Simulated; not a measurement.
# From PBE to G0W0: GeSe (Pnma), part 2 of 2

How far does one-shot GW move the PBE gap of GeSe (Pnma)?

PBE, then G0W0 on it, plane waves, PAW. Known limits of the many-body steps: finite bands, screening cutoff and k mesh; no spin-orbit coupling in G0W0.

So far. Step 2 (Bands along the symmetry lines): Over mesh and path the gap is 0.636 eV, from k = (0.000, 0.000, 0.333) to k = Γ. The least direct gap found is 0.733 eV, at k = Γ.

The database entry behind the starting cell differs from later determinations by our own check (about 0.3 % short), so it need not match the best structure at ambient conditions.

In doubt: masses and optical values from hybrid runs of this build are listed as unsure (in some of the runs), which bears on the screening that GW takes from such a start.

### Step 3. G0W0 on the 2×4×4 mesh

G0W0 replaces the xc potential by a self-energy built once from the orbitals of the start. Levels are corrected in the window of bands that the input names, at points of the mesh.

This step: G0W0 on PBE, plane waves, PAW.

Contents of input.yaml:

```yaml
crystal:
  lattice:
    - [10.79, 0.0, 0.0]
    - [0.0, 3.82, 0.0]
    - [0.0, 0.0, 4.38]
  atoms:
    - { symbol: Ge, position: [0.121, 0.75, 0.894] }
    - { symbol: Ge, position: [0.621, 0.75, 0.606] }
    - { symbol: Ge, position: [0.379, 0.25, 0.394] }
    - { symbol: Ge, position: [0.879, 0.25, 0.106] }
    - { symbol: Se, position: [0.852, 0.75, 0.497] }
    - { symbol: Se, position: [0.352, 0.75, 0.003] }
    - { symbol: Se, position: [0.648, 0.25, 0.997] }
    - { symbol: Se, position: [0.148, 0.25, 0.503] }
kpoints:
  mp_grid: { grid: [2, 4, 4] }
hamiltonian:
  xc: pbe
scf:
  occupations: { method: fixed }
gw:
  n_empty_bands: 1073
  ecut_chi: 190.0
  qp_bands: [v2, c2]
  qp_kpoints: band_edges
  screening: { model: contour_deformation }
```

Launch:

```bash
$ dft run input.yaml --threads 3 --pin off --max-ram 92160MiB --backend cuda --events-out ev --progress --plain --runs-dir out --devices 1 --max-vram 13GiB  # rebuilt from the run's record
```

Numbers of over 12 decimals in the logs are rounded to 6 here.

The program printed:

```text
GPUs: using 1 of 1 available (devices: 1).
[...]
GPU FFT provider: cuFFT
GPU libraries: cuBLAS 13.8.2, cuFFT 12.4.0, cuSOLVER 12.3.4
Crystal: 8 atoms, lattice volume = 180.534 Å³
Basis set: ecut = 420 eV, 3547 PW (Γ)
Bands: 72, of which v1, the nominal top of the filled ones, is band 60 counted from 1 (59 counted from 0)
Symmetry: 8 space group operations
[...]
k-points: 18 of 32
[...]
GPU buffer pool allocated for 60750 grid points (all kernels)
[...]
SCF iter   1: F=—  HF=-39057.960856 eV  |F-HF|=—  |Δ(HF+E_count)|=         —  Δρ=1.20e-3  dr2=2.92e-3  ethr=1.77e-3  ⟨swp⟩=4.7  Hψ=3907  notcnv=0  defer=169
[...]
SCF iter   6: F=-39057.959961 eV  HF=-39057.959961 eV  |F-HF|=2.80e-8  |Δ(HF+E_count)|=   6.91e-7  Δρ=8.03e-6  dr2=8.71e-8  ethr=8.33e-11  ⟨swp⟩=8.4  Hψ=4827  notcnv=0
SCF 1 converged in 6 iterations: F = -39057.959961 eV  dr2 = 8.71e-8
[...]
NSCF: frozen V_eff on 18 k-points
the band table was solved once the SCF had ended and its energy, with any forces and stress, was formed, with the checks that follow a solve (5009 applications of the Hamiltonian). They found nothing against the state; the energy, forces and stress were not computed again (output.eigenvalues in the input reference)
[...]
G₀W₀ screening: q 1/18
[... further progress lines ...]
SCF converged after 6 iterations
Free energy (F): -39057.959961 eV
[...]
Internal energy: -39057.959961 eV  (E = F + TS)
E sigma→0 (E₀):  -39057.959961 eV
Fermi energy:    8.793721 eV
[...]
--- Band table (eV; the first three rows and the last of 18) ---
  k-point 0: bands = [... 56 lower, 7.5557, 7.7794, 8.0614, 8.7937, 9.5286, 11.5444, 11.6368, 11.6587, ... 8 higher]
  k-point 1: bands = [... 56 lower, 7.5078, 7.8733, 8.5459, 8.6624, 9.9320, 10.4118, 10.9888, 11.2972, ... 8 higher]
  k-point 2: bands = [... 56 lower, 7.8805, 7.8805, 8.4950, 8.4950, 10.2372, 10.2372, 10.9857, 10.9857, ... 8 higher]
  k-point 17: bands = [... 56 lower, 7.3853, 7.3853, 7.3853, 7.3853, 11.4481, 11.4481, 11.4481, 11.4481, ... 8 higher]
--- G₀W₀: contour deformation, 8 samples at zero and on the imaginary axis and 1 off it, 32 q-points, 1073 empty bands' worth ---
  eigenvalues of the whole cell's RPA ε∞ on this k-mesh (on a slab, of 1 + 4πα/V) = 13.1550, 14.0938, 21.5909; static W/v taken at q = 0 is 0.064522
  bands read: the sum over 1133 bands ends inside a degenerate multiplet in 14 slots, whose members it reads at an even weight; the widest, k=15: bands 1133 to 1136 (counted from 1) at 1/4 each
  gw.qp_kpoints: band_edges: 11 of 18 stored k-points solved, in 1 pass; an edge of the gap read off the rows below is read off those points alone
    valence top: of the k-points left out ik 10 came nearest to being solved in a further pass, in band 60 (counted from 1, as in the quasiparticle table): it holds the edge there only if its correction is more favourable than any solved in that band by at least 0.477 eV; those differ by 0.108 eV
    conduction bottom: of the k-points left out ik 5 came nearest to being solved in a further pass, in band 62 (counted from 1, as in the quasiparticle table): it holds the edge there only if its correction is more favourable than any solved in that band by at least 1.095 eV; those differ by 0.049 eV
    ik  band        ε_KS         Σx   Σc(E_QP)       V_xc       Z   E_QP_lin       E_QP  E_QP is
     0    59      8.0614   -16.3148     1.3420   -14.3697  0.7442     7.4496     7.4584  root
     0    60      8.7937   -16.4935     0.8449   -15.0888  0.7540     8.2286     8.2339  root
     0    61      9.5286    -8.6635    -3.5685   -12.1042  0.7722     9.4010     9.4008  root
     0    62     11.5444    -7.9055    -4.1371   -11.9070  0.7630    11.4091    11.4087  root
     1    59      8.5459   -16.6621     0.9178   -15.1857  0.7527     7.9816     7.9872  root
     1    60      8.6624   -16.4026     0.7253   -15.1380  0.7538     8.1182     8.1230  root
     1    61      9.9320    -8.7047    -3.7103   -12.3092  0.7703     9.8263     9.8261  root
     1    62     10.4118    -9.4416    -3.7959   -13.1510  0.7701    10.3254    10.3253  root
     2    59      8.4950   -15.7455     0.4642   -14.7829  0.7575     7.9926     7.9966  root
     2    60      8.4950   -15.7455     0.4642   -14.7829  0.7575     7.9926     7.9966  root
     2    61     10.2372    -9.9019    -3.5551   -13.3262  0.7689    10.1066    10.1063  root
     2    62     10.2372    -9.9019    -3.5551   -13.3262  0.7689    10.1066    10.1063  root
     3    59      8.1167   -15.9068     1.0626   -14.2558  0.7484     7.5205     7.5283  root
     3    60      8.3110   -16.2172     0.8108   -14.8399  0.7524     7.7387     7.7446  root
     3    61      9.9791    -8.6696    -3.7931   -12.3645  0.7705     9.8811     9.8809  root
     3    62     10.0534    -8.7983    -3.6705   -12.3538  0.7706     9.9385     9.9383  root
     4    59      7.8430   -15.9948     1.1983   -14.2072  0.7446     7.2457     7.2536  root
     4    60      8.1966   -16.0771     0.9810   -14.5216  0.7504     7.6153     7.6220  root
     4    61      9.8972    -9.3882    -3.6856   -12.9832  0.7717     9.8066     9.8065  root
     4    62     10.5394    -8.6175    -3.8741   -12.3966  0.7662    10.4445    10.4443  root
     6    59      7.6635   -16.1561     1.1725   -14.4002  0.7456     7.0723     7.0801  root
     6    60      7.6635   -16.1561     1.1725   -14.4002  0.7456     7.0723     7.0801  root
     6    61     10.0309    -8.3360    -3.6714   -11.8729  0.7721     9.8966     9.8963  root
     6    62     10.0309    -8.3360    -3.6714   -11.8729  0.7721     9.8966     9.8963  root
     7    59      7.8515   -16.4639     1.2930   -14.5647  0.7447     7.2368     7.2452  root
     7    60      7.8515   -16.4639     1.2930   -14.5647  0.7447     7.2368     7.2452  root
     7    61     10.3705    -9.3823    -3.7006   -12.9804  0.7684    10.2682    10.2680  root
     7    62     10.3705    -9.3823    -3.7006   -12.9804  0.7684    10.2682    10.2680  root
     9    59      8.4843   -16.5837     1.0947   -14.9073  0.7499     7.8960     7.9027  root
     9    60      8.4843   -16.5837     1.0947   -14.9073  0.7499     7.8960     7.9027  root
     9    61     11.2468    -7.8603    -4.1179   -11.8565  0.7661    11.1254    11.1250  root
     9    62     11.2468    -7.8603    -4.1179   -11.8565  0.7661    11.1254    11.1250  root
    11    59      8.4002   -15.9039     0.4606   -14.9431  0.7571     7.8959     7.9001  root
    11    60      8.4002   -15.9039     0.4606   -14.9431  0.7571     7.8959     7.9001  root
    11    61     10.2803   -10.0205    -3.4930   -13.3818  0.7672    10.1488    10.1486  root
    11    62     10.2803   -10.0205    -3.4930   -13.3818  0.7672    10.1488    10.1486  root
    12    59      8.3858   -16.4782     0.9745   -14.9255  0.7518     7.8013     7.8076  root
    12    60      8.3858   -16.4782     0.9745   -14.9255  0.7518     7.8013     7.8076  root
    12    61     10.4242    -9.1919    -3.7722   -12.8593  0.7665    10.3196    10.3194  root
    12    62     10.4242    -9.1919    -3.7722   -12.8593  0.7665    10.3196    10.3194  root
    15    59      7.2763   -15.5597     1.2135   -13.7629  0.7418     6.6841     6.6930  root
    15    60      7.2763   -15.5597     1.2135   -13.7629  0.7418     6.6841     6.6930  root
    15    61     10.3731    -9.3487    -3.7604   -12.9991  0.7678    10.2633    10.2631  root
    15    62     10.3731    -9.3487    -3.7604   -12.9991  0.7678    10.2633    10.2631  root
```

Run time: 2.6 min. Hardware: 1 × NVIDIA H100 80GB HBM3 (shared by 6 runs) with 3 threads of AMD EPYC 7R13 (Zen 3), shared host; peak memory 5.8 GiB.

Numbers from this step:

```
bands summed                                    : 1133
RPA ε∞ on this mesh (eigenvalues)               : 13.15, 14.09, 21.59
plane waves in the screening matrix             : 1077
q-points in the mesh                            : 32
G0W0 gap over the corrected points              : 1.167 eV
k of the valence top                            : 0, 0, 0
k of the conduction bottom                      : 0, 0, 0
starting gap on the mesh                        : 0.7349 eV
Z at the valence top                            : 0.7540
Z at the conduction bottom                      : 0.7722
least direct G0W0 gap over the corrected points : 1.167 eV
```

Over 11 of 18 irreducible mesh points the G0W0 gap is 1.167 eV, direct, at k = Γ. The PBE gap of this run on the mesh is 0.735 eV. The two states that bound the G0W0 gap lie that far apart at the start, so the correction of the gap is 1.167 − 0.735 = +0.432 eV. The start of this run differs from the step before in mesh (2×6×6 and 2×4×4).

Labels follow the order of the start: v1 is the top filled band, c1 the lowest empty one; levels that stay degenerate share a row, the window can cut a multiplet, doubted levels are not marked in this list, bands outside the window were not corrected, and the list may be a part of the corrected levels. The levels before and after the correction (eV, zero at the valence-band top of each column):

```csv
,conduction bottom,valence top
Kohn-Sham,0.73,0.00
G0W0,1.17,0.00
```

```csv
,level,occupation,energy (eV)
Kohn-Sham,Γ v2,2,-0.732
Kohn-Sham,Γ v1,2,0.000
Kohn-Sham,Γ c1,0,0.735
Kohn-Sham,Γ c2,0,2.751
G0W0,Γ v2,2,-0.776
G0W0,Γ v1,2,0.000
G0W0,Γ c1,0,1.167
G0W0,Γ c2,0,3.175
```

The parts of the quasiparticle energy for the two states that bound the G0W0 gap, in eV on the run's own scale (QP = start + Σx + Σc − Vxc, with Σc at the quasiparticle energy):

```csv
edge,k,band,start,Σx,Σc,Vxc,Z,QP
valence top,Γ,60,8.794,−16.494,0.845,−15.089,0.754,8.234
conduction bottom,Γ,61,9.529,−8.664,−3.568,−12.104,0.772,9.401
```

### Step 4. Spin-orbit coupling

This run has two-component orbitals with spin-orbit coupling.

This step: DFT, PBE with spin-orbit coupling, plane waves, PAW.

input.yaml, the sections that differ from step 3:

```yaml
kpoints:
  mp_grid: { grid: [2, 6, 6] }
  band_path:
    path:
      - [0.0, 0.0, 0.0]
      - [0.5, 0.0, 0.0]
      - [0.5, 0.5, 0.0]
      - [0.0, 0.5, 0.0]
      - [0.0, 0.0, 0.5]
      - [0.5, 0.0, 0.5]
      - [0.5, 0.5, 0.5]
      - [0.0, 0.5, 0.5]
      - [0.0, 0.0, 0.3333333333]
    npoints: 1
scf:
  occupations: { method: fermi_dirac, width: 0.02 }
  n_extra_bands: 12
magnetization:
  noncollinear: true
  spin_orbit: true
output:
  eigenvalues: true
# crystal, hamiltonian: as in step 3
# gw: removed
```

The program printed:

```text
[...]
GPUs: using 1 of 1 available (devices: 1).
[...]
non-collinear run that drives no moment, with spin-orbit: no starting moment large enough to seed its density (crystal.atoms[].spin), no starting occupations that ask for one, no magnetisation constraint and no magnetic field, so the semilocal B_xc is pinned to zero
[...]
GPU FFT provider: cuFFT
GPU libraries: cuBLAS 13.8.2, cuFFT 12.4.0, cuSOLVER 12.3.4
Crystal: 8 atoms, lattice volume = 180.534 Å³
Basis set: ecut = 420 eV, 3547 PW (Γ)
Bands: 132, of which v1, the nominal top of the filled ones, is band 120 counted from 1 (119 counted from 0)
Symmetry: 8 space group operations + 8 with time reversal
[...]
k-points: 32 of 72
Projection manifold: j_resolved (fully-relativistic pseudo-atomic orbitals)
[...]
GPU buffer pool allocated for 60750 grid points (all kernels)
[...]
SCF iter   1: F=—  HF=-39059.999715 eV  |F-HF|=—  |Δ(HF+E_count)|=         —  Δρ=3.69e-2  dr2=3.58e0  dr2_m=0.00e0 (ungated)  ethr=3.10e-3  |M|=0.00e0 ∫|m|=0.00e0 μB  |m|>n=0.0e0 m-floor=0.0e0 τ_xc=0.0e0  β_m=0.30  ⟨swp⟩=5.8  Hψ=8544  notcnv=0
[...]
spin=Noncollinear: Resta preconditioning applied to the charge; magnetization (m_x, m_y, m_z) channels mix plain (no charge-response kernel on spin).
SCF iter   2: F=—  HF=-39059.360622 eV  |F-HF|=—  |Δ(HF+E_count)|=   6.39e-1  Δρ=2.44e-2  dr2=1.38e0  dr2_m=0.00e0 (ungated)  ethr=2.98e-3  |M|=0.00e0 ∫|m|=0.00e0 μB  |m|>n=0.0e0 m-floor=0.0e0 τ_xc=0.0e0  β_m=0.52  ⟨swp⟩=2.0  Hψ=2664  notcnv=0  defer=174
[...]
SCF iter   9: F=-39058.963579 eV  HF=-39058.963579 eV  |F-HF|=1.29e-8  |Δ(HF+E_count)|=   3.32e-7  Δρ=2.81e-6  dr2=1.26e-8  dr2_m=0.00e0 (ungated)  ethr=8.33e-11  |M|=0.00e0 ∫|m|=0.00e0 μB  |m|>n=0.0e0 m-floor=0.0e0 τ_xc=0.0e0  ⟨swp⟩=8.1  Hψ=7511  notcnv=0
SCF 1 converged in 9 iterations: F = -39058.963579 eV  dr2 = 1.26e-8
[...]
SCF converged after 9 iterations
Magnetization: |M| = 0.0000 μB,  M = (+0.0000, +0.0000, +0.0000) μB
Absolute magnetization: 0.0000 μB (∫|m|)
  site 0: m = (+0.0000, +0.0000, +0.0000) μB, |m| = 0.0000 μB  (R = 1.05 Å)
  site 1: m = (+0.0000, +0.0000, +0.0000) μB, |m| = 0.0000 μB  (R = 1.05 Å)
  site 2: m = (+0.0000, +0.0000, +0.0000) μB, |m| = 0.0000 μB  (R = 1.05 Å)
  site 3: m = (+0.0000, +0.0000, +0.0000) μB, |m| = 0.0000 μB  (R = 1.05 Å)
  site 4: m = (+0.0000, +0.0000, +0.0000) μB, |m| = 0.0000 μB  (R = 1.05 Å)
  site 5: m = (+0.0000, +0.0000, +0.0000) μB, |m| = 0.0000 μB  (R = 1.05 Å)
  site 6: m = (+0.0000, +0.0000, +0.0000) μB, |m| = 0.0000 μB  (R = 1.05 Å)
  site 7: m = (+0.0000, +0.0000, +0.0000) μB, |m| = 0.0000 μB  (R = 1.05 Å)
Free energy (F): -39058.963579 eV
[...]
Internal energy: -39058.963579 eV  (E = F + TS)
E sigma→0 (E₀):  -39058.963579 eV
Fermi energy:    9.226532 eV
[...]
--- Band table (eV; the first three rows and the last of 32) ---
  k-point 0: bands = [... 116 lower, 8.0827, 8.0827, 8.8149, 8.8149, 9.5259, 9.5259, 11.5344, 11.5344, ... 8 higher]
  k-point 1: bands = [... 116 lower, 8.2466, 8.2466, 8.7354, 8.7354, 9.6711, 9.6711, 10.9791, 10.9791, ... 8 higher]
  k-point 2: bands = [... 116 lower, 8.4143, 8.4143, 8.9133, 8.9133, 9.9874, 9.9874, 10.3070, 10.3070, ... 8 higher]
  k-point 31: bands = [... 116 lower, 7.4306, 7.4306, 7.4306, 7.4306, 11.4226, 11.4226, 11.4226, 11.4226, ... 8 higher]
```

Wall time 12 s (1 × NVIDIA H100 80GB HBM3 (shared by 6 runs) with 3 threads); peak memory 1.2 GiB; 18 s of CPU time.

This step gave:

| Property | Result |
| --- | --- |
| gap | 0.6126 eV |
| valence top at | k = (0.000, 0.000, 0.333) |
| conduction bottom at | Γ |
| least direct gap | 0.7109 eV |

Over mesh and listed points the gap is 0.613 eV, from k = (0.000, 0.000, 0.333) to k = Γ. The least direct gap found is 0.711 eV, at k = Γ. PBE+SOC against PBE: 0.613 − 0.636 = −0.023 eV, with the same mesh, set of files (read in its fully relativistic form for the spin-orbit run) and cutoff, and both edges at the same k points. The spin-orbit run sees mesh and listed points alone, so its gap is an upper bound: the coupling can move an edge off these points, and the change over the zone, its sign included where it is small, is not known.

### Step 5. The runs together

Each gap is the least one over the points named; times are wall times on shared hosts, not benchmarks. A G0W0 time includes the run's own self-consistent start. Runs with listed points see these and the mesh alone, so an edge that moves elsewhere is missed. Rows marked * are further runs, not shown as steps, whose inputs differ from the G0W0 step on the same start in the columns given; solver thresholds can differ too.

```csv
level,mesh,"files, cutoff","bands summed, screening",points,gap (eV),valence top,conduction bottom,least direct gap (eV),time
PBE,2×6×6,"soft_2 PAW, 420 eV",-,mesh and path,0.636,"(0.000, 0.000, 0.333)",Γ,0.733,4.3 s
PBE+SOC,2×6×6,"soft_2 PAW, 420 eV",-,mesh and listed points,0.613,"(0.000, 0.000, 0.333)",Γ,0.711,12 s
G0W0@PBE*,2×4×4,"soft_2 PAW, 420 eV","236, 57 eV",11 of 18 irreducible mesh points,0.966,Γ,Γ,0.966,26 s
G0W0@PBE*,2×4×4,"soft_2 PAW, 420 eV","558, 114 eV",11 of 18 irreducible mesh points,1.098,Γ,Γ,1.098,43 s
G0W0@PBE,2×4×4,"soft_2 PAW, 420 eV","1133, 190 eV",11 of 18 irreducible mesh points,1.167,Γ,Γ,1.167,2.6 min
G0W0@PBE*,2×4×4,"soft_2 PAW, 420 eV","1133, 190 eV, plasmon pole",11 of 18 irreducible mesh points,1.126,Γ,Γ,1.126,4.3 min
```

### Step 6. Summary of results

| Quantity | Value |
| --- | --- |
| PBE gap over mesh and path | 0.636 eV, from k = (0.000, 0.000, 0.333) to k = Γ |
| G0W0@PBE gap over 11 of 18 irreducible mesh points | 1.167 eV, direct, at k = Γ |
| PBE+SOC gap over mesh and listed points | 0.613 eV |
| GW settings | 2×4×4 mesh, 1073 empty bands, screening to 190 eV |
| known limits | finite bands, screening cutoff and k mesh; no spin-orbit coupling in G0W0 |

**Reading.** Over 11 of 18 irreducible mesh points the G0W0 gap is 1.167 eV, direct, at k = Γ. The PBE gap of this run on the mesh is 0.735 eV. The two states that bound the G0W0 gap lie that far apart at the start, so the correction of the gap is 1.167 − 0.735 = +0.432 eV. The valence state moves by 8.234 − 8.794 = −0.560 eV and the conduction state by 9.401 − 9.529 = −0.128 eV, on the run's own scale; with 236 bands the edge states move by +0.025 and +0.256 eV, so the split between the edges depends on the bands and cutoff. Over mesh and path, PBE puts the valence top at k = (0.000, 0.000, 0.333), where no G0W0 correction was computed. The G0W0 gap over the whole zone is therefore not known from this run; at its settings it can only be equal to or under the 1.167 eV found, and no correction is carried over from another point. For the start itself the gap is 0.636 eV over mesh and path and 0.735 eV on the mesh of the G0W0 run, in runs that differ in mesh (2×6×6 and 2×4×4). From 236 bands and 57 eV to 1133 bands and 190 eV the gap moves by 1.167 − 0.966 = +0.201 eV (rung by rung 0.966, 1.098, 1.167 eV); bands and screening cutoff rise together, so their parts are not told apart. A line in one over the bands through the two highest rungs gives 1.167 + (1.167 − 1.098) × 558 / (1133 − 558) = 1.234 eV, and through the pair below 1.098 + (1.098 − 0.966) × 236 / (558 − 236) = 1.195 eV. The two differ by 0.039 eV, not under the 0.030 eV asked, so the law does not hold well over these rungs and the limit is not known. With the plasmon pole model in place of the contour deformation model and all else as in the G0W0@PBE row with 1133 bands, the gap differs by 1.126 − 1.167 = −0.041 eV. G0W0 on other starts in this series, not shown as steps and not all at these settings: 1.368 eV on HSE06 (2×4×4, soft_2 PAW, 1133 bands, 190 eV) and 1.155 eV on PBEsol (2×4×4, soft_2 PAW, 1133 bands, 190 eV). PBE+SOC against PBE: 0.613 − 0.636 = −0.023 eV, with the same mesh, set of files (read in its fully relativistic form for the spin-orbit run) and cutoff, and both edges at the same k points. The spin-orbit run sees mesh and listed points alone, so its gap is an upper bound: the coupling can move an edge off these points, and the change over the zone, its sign included where it is small, is not known. What spin-orbit coupling does to the G0W0 levels was not computed, so no sum with the G0W0 gap is formed. The G0W0 runs are scalar-relativistic. No pair of G0W0 runs that differ in the mesh alone is shown (2×4×4 is a supercell whose nearest images lie 15 Å apart), so the error from the mesh is not known here. G0W0@PBE runs of this series with other atomic data on the same mesh, not shown as steps, give 1.191 eV (hard PAW, 820 eV, 1651 bands, screening to 247 eV); where bands and cutoffs differ too, the part of the files is not isolated.

[Paths, hosts, dates, memory and timing lines, banners, echoed tables and standing remarks are left out of the program output.]

[Logs are printed without paths, hosts, clocks, repeated set-up lines and the standing remarks that a program may print on its own settings, such as how far it seeks lower states.]

[Runs of the session that timed out or met a known fault of the program may be left out.]

[Cells called generated may have been cut or substituted from an entry of the Crystallography Open Database or the Materials Project.]

[Hosts, paths, dates, database ids (printed as entryN), source tags and the programs' standing remarks are cut or masked in the printed files.]

[Where an RPA ε∞ is given, it is that of the G0W0 mesh and is not shown converged in it. Names of k-points follow the symmetry that the program found, which can be lower than the space group named. Band edges on a path are those of the sampled points; other points can move an edge, and change direct to indirect where valleys lie close.]

[Hybrid gaps are those of their k-mesh and are not shown converged in it.]
